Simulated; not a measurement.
# V_F in CaF2 (Fm-3m): which k-points does the level need?

Question: how much does the k-point sampling change the (+1/0) level of V_F in CaF2 (Fm-3m), and what does each choice cost? Model: a cell of 81 host atoms with 1 F taken out.

Program: an electronic-structure code. Level of theory: plane-wave PAW DFT; relaxations with PBEsol, then single points with PBEsol, on supercells at fixed charge in a uniform background. Results are calculated unless marked as measured.

### Step 1. The structure

The cell holds 80 atoms: 27 Ca and 53 F. Its edges and angles: a = 11.498 Å, b = 11.498 Å, c = 11.498 Å, α = 60.0°, β = 60.0°, γ = 60.0°. It derives from CaF2 (space group Fm-3m). Nearest the centre at fractional (0.417, 0.417, 0.417): Ca66 at 2.35 Å, Ca48 at 2.35 Å, Ca42 at 2.35 Å, Ca40 at 2.35 Å, F38 at 2.71 Å, F32 at 2.71 Å, F14 at 2.71 Å, F11 at 2.71 Å. The cell carries charge +1.

Coordinates:

```xyz
80
Lattice="0.0000 8.1305 8.1305 8.1305 0.0000 8.1305 8.1305 8.1305 0.0000" Properties=species:S:1:pos:R:3 pbc="T T T"
Ca    0.0000    0.0000    0.0000
F     4.0652    4.0652    4.0652
F     1.3550    1.3550    1.3550
Ca    2.7101    2.7101    0.0000
F     6.7754    6.7754    4.0652
F     4.0652    4.0652    1.3550
Ca    5.4203    5.4203    0.0000
F     9.4856    9.4856    4.0652
F     6.7754    6.7754    1.3550
Ca    2.7101    0.0000    2.7101
F     6.7754    4.0652    6.7754
F     4.0652    1.3550    4.0652
Ca    5.4202    2.7101    2.7101
F     9.4855    6.7754    6.7754
F     6.7754    4.0652    4.0652
Ca    8.1305    5.4203    2.7101
F    12.1957    9.4856    6.7754
F     9.4856    6.7754    4.0652
Ca    5.4203    0.0000    5.4203
F     9.4856    4.0652    9.4856
F     6.7754    1.3550    6.7754
Ca    8.1305    2.7101    5.4203
F    12.1957    6.7754    9.4856
F     9.4856    4.0652    6.7754
Ca   10.8407    5.4203    5.4203
F    14.9059    9.4856    9.4856
F    12.1957    6.7754    6.7754
Ca    0.0000    2.7101    2.7101
F     4.0652    6.7754    6.7754
F     1.3550    4.0652    4.0652
Ca    2.7101    5.4202    2.7101
F     6.7754    9.4855    6.7754
F     4.0652    6.7754    4.0652
Ca    5.4203    8.1305    2.7101
F     9.4856   12.1957    6.7754
F     6.7754    9.4856    4.0652
Ca    2.7101    2.7101    5.4202
F     6.7754    6.7754    9.4855
F     4.0652    4.0652    6.7754
Ca    5.4202    5.4202    5.4202
F     9.4855    9.4855    9.4855
Ca    8.1305    8.1305    5.4202
F    12.1957   12.1957    9.4855
F     9.4856    9.4856    6.7754
Ca    5.4203    2.7101    8.1305
F     9.4856    6.7754   12.1957
F     6.7754    4.0652    9.4856
Ca    8.1305    5.4202    8.1305
F    12.1957    9.4855   12.1957
F     9.4856    6.7754    9.4856
Ca   10.8407    8.1305    8.1305
F    14.9059   12.1957   12.1957
F    12.1957    9.4856    9.4856
Ca    0.0000    5.4203    5.4203
F     4.0652    9.4856    9.4856
F     1.3550    6.7754    6.7754
Ca    2.7101    8.1305    5.4203
F     6.7754   12.1957    9.4856
F     4.0652    9.4856    6.7754
Ca    5.4203   10.8407    5.4203
F     9.4856   14.9059    9.4856
F     6.7754   12.1957    6.7754
Ca    2.7101    5.4203    8.1305
F     6.7754    9.4856   12.1957
F     4.0652    6.7754    9.4856
Ca    5.4202    8.1305    8.1305
F     9.4855   12.1957   12.1957
F     6.7754    9.4856    9.4856
Ca    8.1305   10.8407    8.1305
F    12.1957   14.9059   12.1957
F     9.4856   12.1957    9.4856
Ca    5.4203    5.4203   10.8407
F     9.4856    9.4856   14.9059
F     6.7754    6.7754   12.1957
Ca    8.1305    8.1305   10.8407
F    12.1957   12.1957   14.9059
F     9.4856    9.4856   12.1957
Ca   10.8407   10.8407   10.8407
F    14.9059   14.9059   14.9059
F    12.1957   12.1957   12.1957
```

Known beforehand: the electronic dielectric constant, 2.32, and the static one, 8.08, computed on the host (DFPT, PBEsol).

The cell's shortest repeat is 11.5 Å.

### Step 2. Relaxing both charge states, PBEsol

The study needs fixed structures, so each charge is relaxed once, at one point at (¼, ¼, ¼), from small random displacements that break the symmetry of the site.

Input file qp1.relax/input.yaml:

```yaml
crystal:
  lattice:
    - [0.0, 2.71015135, 2.71015135]
    - [2.71015135, 0.0, 2.71015135]
    - [2.71015135, 2.71015135, 0.0]
  atoms:
    - { symbol: Ca, position: [0.0, 0.0, 0.0] }
    - { symbol: F, position: [0.75, 0.75, 0.75] }
    - { symbol: F, position: [0.25, 0.25, 0.25] }
  supercell: [3, 3, 3]
  defects: [{ vacancy: 41 }]
total_charge: 1
basis:
  ecutwfc: 420
  xc_grid: 2
hamiltonian:
  xc: pbesol
  pseudopotentials: { kind: paw, paw: { folder: soft_1 }, xc_functional: pbe }
kpoints:
  mp_grid: { grid: [1, 1, 1], shift: [0.25, 0.25, 0.25] }
scf:
  occupations: { method: fixed }
  max_iter: 80
output:
  forces: true
  charged_corrections:
    epsilon: 2.32
    static_epsilon: 8.08
    defect_position: [0.416667, 0.416667, 0.416667]
relax:
  f_tol: 0.015
  max_steps: 60
  random_displacement: { amplitude: 0.04, seed: 804 }
checkpoint:
  write: "../qp1.relax.run"
  compress: false
  write_wavefunctions: true
  write_every: 100000
```

Started as:

```bash
> dft run input.yaml --threads 32 --pin off --max-ram 84787MiB --backend cuda --events-out ev --progress --plain --runs-dir out --max-vram 78GiB
```

Numbers of over 12 decimals in the logs are rounded to 6 here.

Output:

```text
[... repeated set-up lines and file paths are left out, and long positions are rounded to six places ...]
Engine: dft, aarch64-unknown-linux-gnu
Pseudopotentials: kind: paw
Pseudopotential: Ca, paw, valence charge 10, recommended cutoff 420 eV (normal), soft_1/Ca.paw
Pseudopotential: F, paw, valence charge 7, recommended cutoff 420 eV (normal), soft_1/F.paw
Functional definition: PBEsol
  exchange = pbesol_x
  correlation = pbesol_c
[...]
Crystal: 80 atoms, lattice volume = 1074.916 Å³
Basis set: ecut = 420 eV, 20875 PW (Γ), exchange–correlation on 160×160×160 points (8 copies of the dense FFT grid, shifted against one another)
Bands: 400, of which v1, the nominal top of the filled ones, is band 320 counted from 1 (319 counted from 0)
Symmetry: 1 space group operations
k-points: 1
Non-local potential: Ca, projectors of the file, l = 0: 3, l = 1: 2, l = 2: 2
Non-local potential: F, projectors of the file, l = 0: 2, l = 1: 2, l = 2: 1
PAW form: soft (Blöchl's): semilocal exchange-correlation on the pseudo side does not see the compensation charge
PAW frozen core: Ca, regenerated for the run's functional, and the local potential with it (the file was generated under x = pbe(κ = 0.804, μ = 0.219515), c = pbe(β = 0.066725))
PAW frozen core: F, regenerated for the run's functional, and the local potential with it (the file was generated under x = pbe(κ = 0.804, μ = 0.219515), c = pbe(β = 0.066725))
PAW one-centre angular grid: Ca, 110 points (default); XC on 64 Gauss nodes
PAW one-centre angular grid: F, 110 points (default); XC on 64 Gauss nodes
Initial density: superposition of atomic densities (chi_scale 0.1, normalization cell, long waves kept (reshape's long-wave potential 0.35 eV rms))
Initial wavefunctions: pseudopotential atomic-orbital guess
[...]
Functional: x = pbesol(κ = 0.804, μ = 0.123457), c = pbesol(β = 0.046)
SCF iter   1: F=—  HF=-91115.611409 eV  |Δ(HF+E_count)|=         —  Δρ=1.72e-1  dr2=3.05e2  Hψ=1205
preconditioner: auto → Resta (q_TF=auto, 2.502 Å⁻¹)  ε∞=3.8  [insulator: Δε(μ)=1.850 eV  Ē_g=16.405 eV  n_scr=282 (ndim 8)  ℏωp=27.4 eV  f_vac=0.000  ε∞_Penn≈3.8]
SCF iter   2: F=—  HF=-91037.783666 eV  |Δ(HF+E_count)|=    7.78e1  Δρ=6.74e-2  dr2=3.45e1  Hψ=927
[...]
SCF iter  10: F=-91027.787164 eV  HF=-91027.787162 eV  |Δ(HF+E_count)|=   1.54e-5  Δρ=1.04e-5  dr2=1.69e-6  Hψ=1201
SCF 1 converged in 10 iterations: F = -91027.787164 eV  dr2 = 1.69e-6
[...]
relax step   1: F+E_penalty+E_count = -91027.78716446 eV  Δ(F+E_penalty+E_count) = +0.000e0 eV  max|allowed force component| = 1.478e0 eV/Å  Δτ_max = 0.0000 Å  (10 SCF iters, dr2 threshold 5.63e-6 eV, accepted)
[...]
relax step   2: F+E_penalty+E_count = -91029.24621729 eV  Δ(F+E_penalty+E_count) = -1.459e0 eV  max|allowed force component| = 3.329e-1 eV/Å  Δτ_max = 0.1996 Å  (7 SCF iters, dr2 threshold 1.00e-4 eV, accepted)
[...]
relax step   4: F+E_penalty+E_count = -91029.51206663 eV  Δ(F+E_penalty+E_count) = -2.244e-3 eV  max|allowed force component| = 1.359e-3 eV/Å  Δτ_max = 0.0130 Å  (6 SCF iters, accepted)
[...]
NSCF: frozen V_eff on 1 k-points
[...]
SCF converged after 6 iterations
Free energy (F): -91029.512067 eV
Harris-Foulkes:  -91029.512067 eV  (|F-HF|=6.55e-8)
Internal energy: -91029.512067 eV  (E = F + TS)
E sigma→0 (E₀):  -91029.512067 eV
Fermi energy:    3.232405 eV
--- Per-component energies (eV) ---
  E_band       = -4934.181360
  E_kinetic    = 17364.669386
  E_local      = -48074.342656  (includes V_loc(G=0)·N_el)
  E_nonlocal   = 7090.934612
  E_hartree    = 16997.382740
  E_xc         = -7478.372434
  E_vxc        = -9507.388638  (∫ρ·V_xc dr)
  E_paw        = -33276.652296  (= ΣΔE_a)
  E_vpaw       = -5802.860411  (= ΣTr[D̂ρ^β])
  E_aug_tail   = 0.036833  (compensation charges beyond the density's cutoff)
  E_ewald      = -43658.625163
  E_core_change = 5.456912  (= ΣΔE_core)
  E_smearing   = -0.000000  (= −TS)
  E_closure    = -0.000000  (closes the sum)
  E_deformation_potential = 15.343912  (in the stress; not in F)
  Σ components = -91029.512067   (vs F -91029.512067, Δ=0.00e0)
--- Forces (eV/Å), atoms counted from 1 ---
  atom   1  Ca     0.00007795    -0.00009408     0.00033535
  atom   2  F     -0.00042939    -0.00030532     0.00004057
  [... 2 atoms left out ...]
  atom   5  F     -0.00013371     0.00044991    -0.00062701
  [... 1 atom left out ...]
  [... 74 more lines of this table ...]
  max |Σ_I F_I| component: 2.31e-5 eV/Å
--- Charged-cell corrections in eV (Makov–Payne, q = +1.000 e, ε = 8.080) ---
  F (periodic)     = -91029.512067  (uncorrected; the corrections below are reported, never added to it)
  E_corr1          = +0.251242  (monopole, q²α_M/2εL)
  F Makov-Payne    = -91029.260825  (F + E_corr1; no measured alignment; for a localised charge, not one spread in a band: unchecked)
  no potential alignment in this run, which stands beside a crystal: run the host's input off dft write-host-input, and read the two finished runs by dft place-levels (neither reads a slab, a wire or a sheet, whose cell leaves a vacuum)
--- Band table (eV) ---
  k-point 0: bands = ["-32.3324", "-32.3198", "-32.3162", "-32.3161", "-32.3128", "-32.3127", "-32.3118", "-32.3059", "-32.3058", [... rest cut ...]
--- Relaxed structure (4 steps of the walk, 4 accepted, 0 SCFs on fresh bases) ---
  F+E_penalty+E_count = -91029.51206663 eV   max|allowed force component| = 1.359e-3 eV/Å
  atoms:
    - { symbol: Ca, position: [0.000365, 0.000372, 0.000381] }
    - { symbol: F, position: [0.248205, 0.248230, 0.248234] }
    [... 2 atoms left out ...]
    - { symbol: F, position: [0.264853, 0.264930, 0.568517] }
    [... 1 atom left out ...]
  [... 74 more lines of this table ...]
```

The job ended after 4.1 s (1 × NVIDIA GB200 with 32 threads of Arm Neoverse V2, shared host; peak memory 1.6 GiB; 10 s of CPU time).

Step by step:

```csv
step,energy less that of the first step (eV),largest force component (eV/Å)
1,0.0000,1.4777
2,-1.4591,0.3329
3,-1.7227,0.0360
4,-1.7249,0.0014
```

The atoms that moved most (Å, from the sites as typed, ahead of the random displacement):

```csv
atom,dx,dy,dz,length
F11,0.000,0.242,0.000,0.242
F14,-0.242,0.000,0.000,0.242
F29,0.242,0.001,0.000,0.242
F32,0.000,-0.242,0.000,0.242
F5,0.000,0.000,0.242,0.242
F38,0.000,0.000,-0.241,0.241
Ca40,-0.092,-0.092,-0.092,0.159
Ca42,0.092,0.092,-0.092,0.159
```

The atoms nearest to the centre after the run:

```csv
atom,distance (Å)
F11,2.468
F29,2.468
F5,2.468
F14,2.469
F32,2.469
F38,2.469
Ca40,2.506
Ca66,2.507
Ca48,2.507
Ca42,2.507
```

```csv
charge,moment set (μB),steps,largest displacement (Å),time
0,1,4,0.03,4.3 s
+1,0,4,0.24,4.1 s
```

The relaxation ends 22 meV an atom lower than the displaced start, with a largest force component of 0.0014 eV/Å.

### Step 3. First setting: the zone centre alone

The defect state overlaps with its images and forms a narrow band, so the k-points decide which part of that band enters the energy. A point off the zone centre usually averages it better, but needs complex orbitals and more time.

Input file qp1.kg/input.yaml:

```yaml
crystal:
  checkpoint: "../qp1.relax.run"
  host: checkpoint
total_charge: 1
basis:
  ecutwfc: 420
  xc_grid: 2
hamiltonian:
  xc: pbesol
  pseudopotentials: { kind: paw, paw: { folder: soft_1 }, xc_functional: pbe }
kpoints:
  mp_grid: { grid: [1, 1, 1] }
scf:
  occupations: { method: fixed }
  max_iter: 80
output:
  forces: true
  charged_corrections:
    epsilon: 2.32
    static_epsilon: 8.08
    defect_position: [0.416667, 0.416667, 0.416667]
  eigenvalues: true
checkpoint:
  read: "../qp1.relax.run"
  write: "../qp1.kg.run"
  compress: false
  write_wavefunctions: false
  write_every: 100000
```

Output:

```text
[...]
crystal.checkpoint: the structure is that of <dir>, a `relax` run, at its step 4: its result, under pbesol at a charge of 1 e; 80 atoms read, 0 with a starting moment; crystal.structure_sha256 for this input is
[...]
device memory: the entry about to start is reckoned to put 3.9 GiB on a device that reports 173.5 GiB free (of which the cap on the GPU budget leaves the run 78.0 GiB)
GPU FFT provider: cuFFT
GPU libraries: cuBLAS 13.8.1, cuFFT 12.4.0, cuSOLVER 12.3.2
GPU matrix products: emulated (plane waves: as basis.precision tells), large ones in fixed point in workspaces of 1.00 GiB
Crystal: 80 atoms, lattice volume = 1074.916 Å³
Basis set: ecut = 420 eV, 20875 PW (Γ), exchange–correlation on 160×160×160 points (8 copies of the dense FFT grid, shifted against one another)
Bands: 400, of which v1, the nominal top of the filled ones, is band 320 counted from 1 (319 counted from 0)
[... 1 set-up line as in the run before ...]
[...]
k-points: 1
[...]
Stability of the state it starts from, as read at its close in the unpolarized treatment: not read negative (Ritz values of 1 − χ₀K, real part plus size of imaginary part, from 1.1 to 1.6, by its mixing steps under no symmetry)
[...]
GPU buffer pool allocated for 512000 grid points (all kernels)
GPU transforms: local potential and band sums: pruned to the plane-wave sphere, on 80×80×80
[...]
iter 1 solved again at ethr=2.92e-8 eV; its pass at ethr=3.10e-3 eV (dr2=1.87e-4 eV) is discarded
[...]
SCF iter   4: F=-91029.480673 eV  HF=-91029.480673 eV  |Δ(HF+E_count)|=   5.84e-8  Δρ=1.75e-6  dr2=3.27e-8  Hψ=2977
SCF 1 converged in 4 iterations: F = -91029.480673 eV  dr2 = 3.27e-8
[...]
SCF converged after 4 iterations
Free energy (F): -91029.480673 eV
[...]
Internal energy: -91029.480673 eV  (E = F + TS)
E sigma→0 (E₀):  -91029.480673 eV
Fermi energy:    3.228150 eV
[...]
--- Forces (eV/Å), atoms counted from 1 ---
  atom   1  Ca     0.00009472    -0.00008001     0.00035138
  atom   2  F     -0.00006696     0.00005374     0.00039869
  [... 2 atoms left out ...]
  atom   5  F     -0.00020040     0.00038303    -0.00037514
  [... 1 atom left out ...]
  [... 74 more lines of this table ...]
  max |Σ_I F_I| component: 1.93e-5 eV/Å
--- Charged-cell corrections in eV (Makov–Payne, q = +1.000 e, ε = 2.320 of the electrons, 8.080 with the ions) ---
[...]
E_corr1          = +0.875015  (monopole, q²α_M/2εL)
  F Makov-Payne    = n/a  (the rows are of the electrons' constant alone; dft place-levels tells what screens the charge)
[...]
--- Band table (eV) ---
[...]
```

Elapsed: 1.4 s, on 1 × NVIDIA GB200 with 32 threads; peak memory 1.3 GiB; 2.9 s of CPU time.

In the SCF lines HF is the Harris–Foulkes energy and dr2 the Hartree energy of the density residual, in eV; the loop may stop once dr2 is under the threshold and the program's other checks hold. Hψ counts applications of the Hamiltonian.

Both charges and the host at this setting go to place-levels, which corrects for the image charge and aligns the potentials.

Input file levels.kg.yaml:

```yaml
host:
  run: host.kg.run
  levels_from: { run: edges.kg.run }
states: [q0_M1.kg.run, qp1.kg.run]
geometry_from:
  q0_M1.kg.run: q0_M1.relax.run
  qp1.kg.run: qp1.relax.run
  host.kg.run: host.relax.run
chemical_potentials:
  F:
    energy: -797.650638
    dataset: "<sha256 of the dataset>"
```

Started as:

```bash
> dft place-levels levels.kg.yaml -- --threads 32 --pin off --max-ram 84787MiB
```

Output:

```text
(+1/0) 5.905 eV above the valence edge, 1.341 eV under the conduction edge
formation energy of charge +1: +0.657 eV with the Fermi level at the valence edge
formation energy of charge 0: +6.562 eV with the Fermi level at the valence edge
  edges by pbesol of host.levels_from (edges.kg.run), its mesh sampled to repeats of 34.49 Å (the valence edge +0.163 eV and the conduction edge -0.001 eV from those of the host's own run), gap 7.246 eV; the host is sampled to repeats of 11.50 Å
  the defect's cells are sampled to repeats of 11.50 Å, like sampling
  charge +1: -91029.3066 eV with its correction of +0.174 eV, at epsilon 8.08, aligned at sites: -0.0772 eV, mean over 32 atomic sites at or beyond 5.75 Å from the defect at [0.4167, 0.4167, 0.4167], with +0.000000 for the charge's moments and without [...]
  charge 0: +0.000 eV for its dipole among its images, +0.000 omitted
  of states[1] (qp1.kg.run): how wide its charge is, is not read beside other atoms or cores, and a band state would take no correction. [...]
  of states[0] (q0_M1.kg.run): its only k-point is the zone centre, where a defect's energies can be off by tenths of an eV or more: see "From the zone centre to a mesh" in the quickstart
```

It took 0.17 s on 32 threads.

At this setting the gap is 7.246 eV and (+1/0) lies 5.905 eV above the valence top.

### Step 4. The other settings

In the defect's inputs only the studied keys change. One input of each further setting:

qp1.kq/input.yaml, as its differences from qp1.kg/input.yaml of step 3:

```diff
@@ -11,3 +11,3 @@
 kpoints:
-  mp_grid: { grid: [1, 1, 1] }
+  mp_grid: { grid: [1, 1, 1], shift: [0.25, 0.25, 0.25] }
 scf:
@@ -24,3 +24,3 @@
   read: "../qp1.relax.run"
-  write: "../qp1.kg.run"
+  write: "../qp1.kq.run"
   compress: false
```

qp1.km0/input.yaml, as its differences from qp1.kq/input.yaml of step 4:

```diff
@@ -11,3 +11,3 @@
 kpoints:
-  mp_grid: { grid: [1, 1, 1], shift: [0.25, 0.25, 0.25] }
+  mp_grid: { grid: [2, 2, 2] }
 scf:
@@ -24,3 +24,3 @@
   read: "../qp1.relax.run"
-  write: "../qp1.kq.run"
+  write: "../qp1.km0.run"
   compress: false
```

qp1.kms/input.yaml, as its differences from qp1.km0/input.yaml of step 4:

```diff
@@ -11,3 +11,3 @@
 kpoints:
-  mp_grid: { grid: [2, 2, 2] }
+  mp_grid: { grid: [2, 2, 2], shift: [0.5, 0.5, 0.5] }
 scf:
@@ -24,3 +24,3 @@
   read: "../qp1.relax.run"
-  write: "../qp1.km0.run"
+  write: "../qp1.kms.run"
   compress: false
```

qp1.km3/input.yaml, as its differences from qp1.kms/input.yaml of step 4:

```diff
@@ -11,3 +11,3 @@
 kpoints:
-  mp_grid: { grid: [2, 2, 2], shift: [0.5, 0.5, 0.5] }
+  mp_grid: { grid: [3, 3, 3] }
 scf:
@@ -24,3 +24,3 @@
   read: "../qp1.relax.run"
-  write: "../qp1.kms.run"
+  write: "../qp1.km3.run"
   compress: false
```

qp1.km4/input.yaml, as its differences from qp1.km3/input.yaml of step 4:

```diff
@@ -11,3 +11,3 @@
 kpoints:
-  mp_grid: { grid: [3, 3, 3] }
+  mp_grid: { grid: [4, 4, 4], shift: [0.5, 0.5, 0.5] }
 scf:
@@ -24,3 +24,3 @@
   read: "../qp1.relax.run"
-  write: "../qp1.km3.run"
+  write: "../qp1.km4.run"
   compress: false
```

### Step 5. Result against cost

Times of the states on 1 × NVIDIA GB200 with 32 threads of Arm Neoverse V2, shared host; the host is run again at each setting, small cells on the processor where the program's card isn't needed:

```csv
k-point sampling,gap (eV),(+1/0) above the valence top (eV),under the conduction bottom (eV),level less that at a 4×4×4 shifted mesh (meV),"time, both charge states","time, host and placing",peak memory of a state (GiB)
the zone centre alone,7.246,5.905,1.341,-43,3.2 s,2.3 s,1.5
"one point at (¼, ¼, ¼) *",7.246,5.927,1.318,-21,3.2 s,2.2 s,1.7
a 2×2×2 Γ-centred mesh,7.246,5.948,1.298,0,5.5 s,2.7 s,1.6
a 2×2×2 shifted mesh,7.246,5.948,1.298,0,5.2 s,2.5 s,1.8
a 3×3×3 Γ-centred mesh,7.246,5.948,1.298,0,10 s,3.2 s,1.9
a 4×4×4 shifted mesh,7.246,5.948,1.298,0,21 s,4.8 s,2.6
```

* started from the relaxation's converged state in the same settings, so its time is no fair cost.

### Step 6. Summary of results

| Item | Value |
| --- | --- |
| (plus 1/0) level, the zone centre alone | 5.91 eV |
| (plus 1/0) level, one point at (¼, ¼, ¼) | 5.93 eV |
| (plus 1/0) level, a 2×2×2 Γ-centred mesh | 5.95 eV |
| (plus 1/0) level, a 2×2×2 shifted mesh | 5.95 eV |
| (plus 1/0) level, a 3×3×3 Γ-centred mesh | 5.95 eV |
| (plus 1/0) level, a 4×4×4 shifted mesh | 5.95 eV |

**Reading.** Over the settings in the table the level spans 0.043 eV; a 2×2×2 Γ-centred mesh, a 2×2×2 shifted mesh and a 3×3×3 Γ-centred mesh lie within 0.02 eV of the reference (a 4×4×4 shifted mesh, 5.95 eV). The largest miss of the level above the valence top is 43 meV, with the zone centre alone. Only the charges 0 and +1 were run, each from one start, so (+1/0) need not be a change between stable states. The band edges come from a separate dense run of the unit cell, so the gap column doesn't test the sampling. The program calls the alignment of potentials doubtful in this cell, and the corrections (0.17 and 0.00 eV for the two states) enter the level by their difference, 0.17 eV: its value is uncertain, though the differences between settings are less so. Limits: PBEsol makes the gap too small and tends to spread out bound carriers.

[Logs are printed without paths, hosts, clocks, repeated set-up lines and the standing remarks that a program may print on its own settings, such as how far it seeks lower states.]

[Hosts, paths, dates, database ids (printed as entryN), source tags and the programs' standing remarks are cut or masked in the printed files.]

[Where a table of states has a column of steps, it counts the stored structures, which are thinned; the runs took as many ionic steps or more.]

[For some hosts the program warned that the k-mesh of the response run may be too coarse for force constants and the static dielectric constant; such warnings are not shown here.]
